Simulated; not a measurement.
# NdScO3 (Pnma): phonons and vibrational spectra, part 3 of 3

Task: relax NdScO3 (Pnma), then find its harmonic phonons.

DFT PBEsol+U, scalar-relativistic, plane waves, PAW; PAW set soft_1.

So far, magnetization (μB): step 2 (a magnetic order at the starting cell, magnetic order ferromagnetic) 12.0; step 7 (bringing the structure to rest) 12. The relaxed cell has a, b, c = 5.767, 7.964, 5.548 Å (conventional setting).

In doubt: a part-filled 4f shell, where there is one, can sit in one of many states (step 9), so energies may not be the lowest and differences between runs may mislead; derivatives with an open 4f shell can jump between states (step 9), which bears on forces and vibrations.

## 9. Modes at Γ (continued)

Optical modes at the zone centre, without and with the macroscopic field of the longitudinal modes; each column is sorted by frequency, so a row need not hold one and the same mode. Modes with and without the field, by row, the first 40 of 57 rows:

```
rank among optical modes  no field (cm⁻¹)  q along (1, 0, 0) (cm⁻¹)  q along (0, 1, 0) (cm⁻¹)  q along (0, 0, 1) (cm⁻¹)
                       1             84.2                      84.2                      84.2                      84.2
                       2              103                     104.1                       103                       103
                       3              110                       110                       110                     110.6
                       4            111.1                     111.1                     111.1                     111.1
                       5              115                       115                       115                       115
                       6            115.1                     115.1                     115.1                     115.1
                       7            124.8                     124.8                     125.3                     124.8
                       8            125.3                     125.3                     133.2                     125.3
                       9            133.2                     133.2                     152.1                     133.2
                      10            152.1                     152.1                     158.4                     152.1
                      11            158.4                     158.4                       166                     158.4
                      12              166                       166                     174.5                     179.9
                      13            179.9                     179.9                     186.5                     188.5
                      14            188.5                     195.9                     188.5                     195.9
                      15            195.9                     209.6                     195.9                       201
                      16            216.2                     216.2                     216.2                     216.2
                      17            221.6                     221.6                     221.6                     221.6
                      18            230.6                     236.8                     230.6                     230.6
                      19            239.4                     239.4                     239.4                     239.4
                      20            256.5                     256.5                     256.5                     256.5
                      21            269.6                     269.6                     269.6                     273.8
                      22            273.8                     278.1                     273.8                     278.1
                      23            278.1                     280.4                     280.4                     280.2
                      24            280.4                     281.5                     281.5                     281.5
                      25            281.5                       290                     301.3                     293.4
                      26            301.3                     301.3                     301.4                     301.3
                      27            305.3                     305.3                     305.3                     305.3
                      28            316.6                     316.6                     316.6                     323.5
                      29            323.5                     323.5                     325.3                     325.3
                      30            325.3                     329.3                     329.3                     329.3
                      31            329.3                     335.2                     337.3                     330.3
                      32            337.3                     353.6                       345                     337.3
                      33            353.6                     354.1                     353.6                     353.6
                      34            354.1                     356.8                     356.8                     354.1
                      35            356.8                     362.9                     362.9                     356.8
                      36            362.9                     376.6                     376.6                     376.6
                      37            376.6                     390.6                     390.6                     387.4
                      38            390.6                     398.6                     411.1                     411.1
                      39            411.1                     414.3                     414.3                     414.3
                      40            414.3                     419.2                     419.2                     419.2
```

Born charge (rows field, columns displacement) (e), principal values of the symmetric part by kind of site:

```
atom  atoms with these values    low  middle   high   mean
 Nd1                        4   3.96    3.97   4.41   4.11
 Sc5                        4   3.76    4.21   4.41   4.13
  O9                        4  -3.24   -3.00  -2.03  -2.76
 O13                        8  -3.33   -2.57  -2.33  -2.74
```

In full for Sc5:

```
 4.10  0.19 -0.16
 0.31  4.20  0.19
-0.11  0.13  4.09
```

High-frequency dielectric tensor:

```
5.11 0.00 0.00
0.00 4.99 0.00
0.00 0.00 5.15
```

Static dielectric tensor (ions relaxed, fixed cell):

```
24.79  0.00  0.00
 0.00 39.45  0.00
 0.00  0.00 27.95
```

Transverse modes. Lines of the infrared spectrum (strongest = 100):

```csv
position (cm⁻¹),lines merged,relative intensity
103,1,1.3
110,1,0.9
125,2,71
166,1,61
180,1,1.4
188,1,50
231,1,11
270,1,61
274,1,49
278,1,78
280,1,0.8
317,1,31
324,1,62
325,1,98
337,1,21
354,2,35
363,1,100
391,1,16
411,1,17
454,1,0.2
455,1,0.1
468,1,42
474,2,41
503,1,25
526,1,2.8
```

Before it was imposed, the acoustic sum rule was missed by 5.6e-5 eV/Å² and the charge sum rule by 0.0029 e. Small misses are needed for a sound result but don't prove that mesh and cutoff are converged. The lowest optical mode is real, 84.2 cm⁻¹.

## 10. Another isotope

An isotope changes the mass and not the force constants, so no new electronic calculation is needed; the shifts show which modes move this element.

The same force constants with the mass of O changed from 15.999 to 17.999 u (phonopy, no LO-TO term). Both lists are sorted by frequency; levels can cross, so a row need not hold one and the same mode. Modes under 3 cm⁻¹ are left out. Isotope shifts, by row, the first 40 of 57 rows:

| q | rank | natural mass (cm⁻¹) | changed mass (cm⁻¹) |
| --- | --- | --- | --- |
| 0 0 0 | 4 | 84.24 | 83.62 |
| 0 0 0 | 5 | 103 | 102.7 |
| 0 0 0 | 6 | 110 | 109.8 |
| 0 0 0 | 7 | 111.1 | 110.8 |
| 0 0 0 | 8 | 115 | 114.5 |
| 0 0 0 | 9 | 115.1 | 114.8 |
| 0 0 0 | 10 | 124.8 | 119.9 |
| 0 0 0 | 11 | 125.3 | 123.3 |
| 0 0 0 | 12 | 133.2 | 131 |
| 0 0 0 | 13 | 152.1 | 151.8 |
| 0 0 0 | 14 | 158.4 | 153.1 |
| 0 0 0 | 15 | 166 | 160.4 |
| 0 0 0 | 16 | 179.9 | 177.8 |
| 0 0 0 | 17 | 188.5 | 183.7 |
| 0 0 0 | 18 | 195.9 | 186.8 |
| 0 0 0 | 19 | 216.2 | 212.5 |
| 0 0 0 | 20 | 221.6 | 214.8 |
| 0 0 0 | 21 | 230.6 | 223.6 |
| 0 0 0 | 22 | 239.4 | 232 |
| 0 0 0 | 23 | 256.5 | 242.2 |
| 0 0 0 | 24 | 269.6 | 262.2 |
| 0 0 0 | 25 | 273.8 | 263.3 |
| 0 0 0 | 26 | 278.1 | 266.9 |
| 0 0 0 | 27 | 280.4 | 269.8 |
| 0 0 0 | 28 | 281.5 | 274.6 |
| 0 0 0 | 29 | 301.3 | 284.1 |
| 0 0 0 | 30 | 305.3 | 293.9 |
| 0 0 0 | 31 | 316.6 | 305.4 |
| 0 0 0 | 32 | 323.5 | 309.9 |
| 0 0 0 | 33 | 325.3 | 310.8 |
| 0 0 0 | 34 | 329.3 | 317 |
| 0 0 0 | 35 | 337.3 | 325.8 |
| 0 0 0 | 36 | 353.6 | 334.9 |
| 0 0 0 | 37 | 354.1 | 352.3 |
| 0 0 0 | 38 | 356.8 | 353.2 |
| 0 0 0 | 39 | 362.9 | 354.7 |
| 0 0 0 | 40 | 376.6 | 355.4 |
| 0 0 0 | 41 | 390.6 | 384.5 |
| 0 0 0 | 42 | 411.1 | 390.6 |
| 0 0 0 | 43 | 414.3 | 395.2 |

A mode of this element alone would shift by -5.72 %. The highest zone-centre frequency without the field goes from 656.4 to 618.9 cm⁻¹ (-5.7 %). The product of the frequency ratios over all optical modes at Γ is 0.125; the product rule, (m/m′)^(3k/2) (M′/M)^(3/2) with k = 12 such atoms and M the mass of the cell, gives 0.125.

## 11. Outcome

```yaml
space_group_after_relaxation_within_0p01_a: Pnma
volume_per_atom: 12.7 Å³
gap_on_the_k_mesh: 3.75 eV
highest_optical_mode_at_the_zone_centre_no_lo_to_term: 656 cm⁻¹
top_of_the_zone_centre_spectrum_with_the_field: 656 cm⁻¹
lowest_optical_zone_centre_mode: 84.2 cm⁻¹
mean_high_frequency_dielectric_constant: 5.08
mean_static_dielectric_constant: 30.7
largest_born_charge_third_of_the_trace: 4.13 e
imaginary_modes_at_gamma_the_only_wavevector_solved: none
net_magnetic_moment_of_the_cell_as_run: 12 μB
```

The structure is stable against zone-centre distortions, since no mode there is imaginary; other wavevectors were not solved, so zone-boundary instabilities are untested. Without the field, the optical modes at Γ span 84 to 656 cm⁻¹. No dispersion was computed. The highest mode in this list at Γ, 656.4 cm⁻¹, is mostly motion of O (100 % of the kinetic energy). The macroscopic field leaves the top of the zone-centre spectrum where it is. Lattice motion raises the mean dielectric constant from 5.082 to 30.73. The strongest infrared line is at 363 cm⁻¹. The magnetic state is the one that the run reached from its starting moments; a lower one was not ruled out. Spin-orbit coupling is left out, which can matter for the heavy elements here. The PAW files were made for PBE and serve the other functionals too. These are harmonic frequencies at zero temperature: anharmonic shifts, linewidths and thermal expansion are left out.

Cost of the run (DFPT phonons, PBEsol+U, spin-polarised, NdScO3, 20 atoms, k-mesh 4×4×4, cutoff 420 eV): 2.1 min of wall time on 1 × NVIDIA GB200 (shared by up to 2 runs) with 16 threads of Arm Neoverse V2, shared host.

[Logs are printed without paths, hosts, clocks, repeated set-up lines and the standing remarks that a program may print on its own settings, such as how far it seeks lower states.]

[Hosts, paths, dates, database ids (printed as entryN), source tags and the programs' standing remarks are cut or masked in the printed files.]
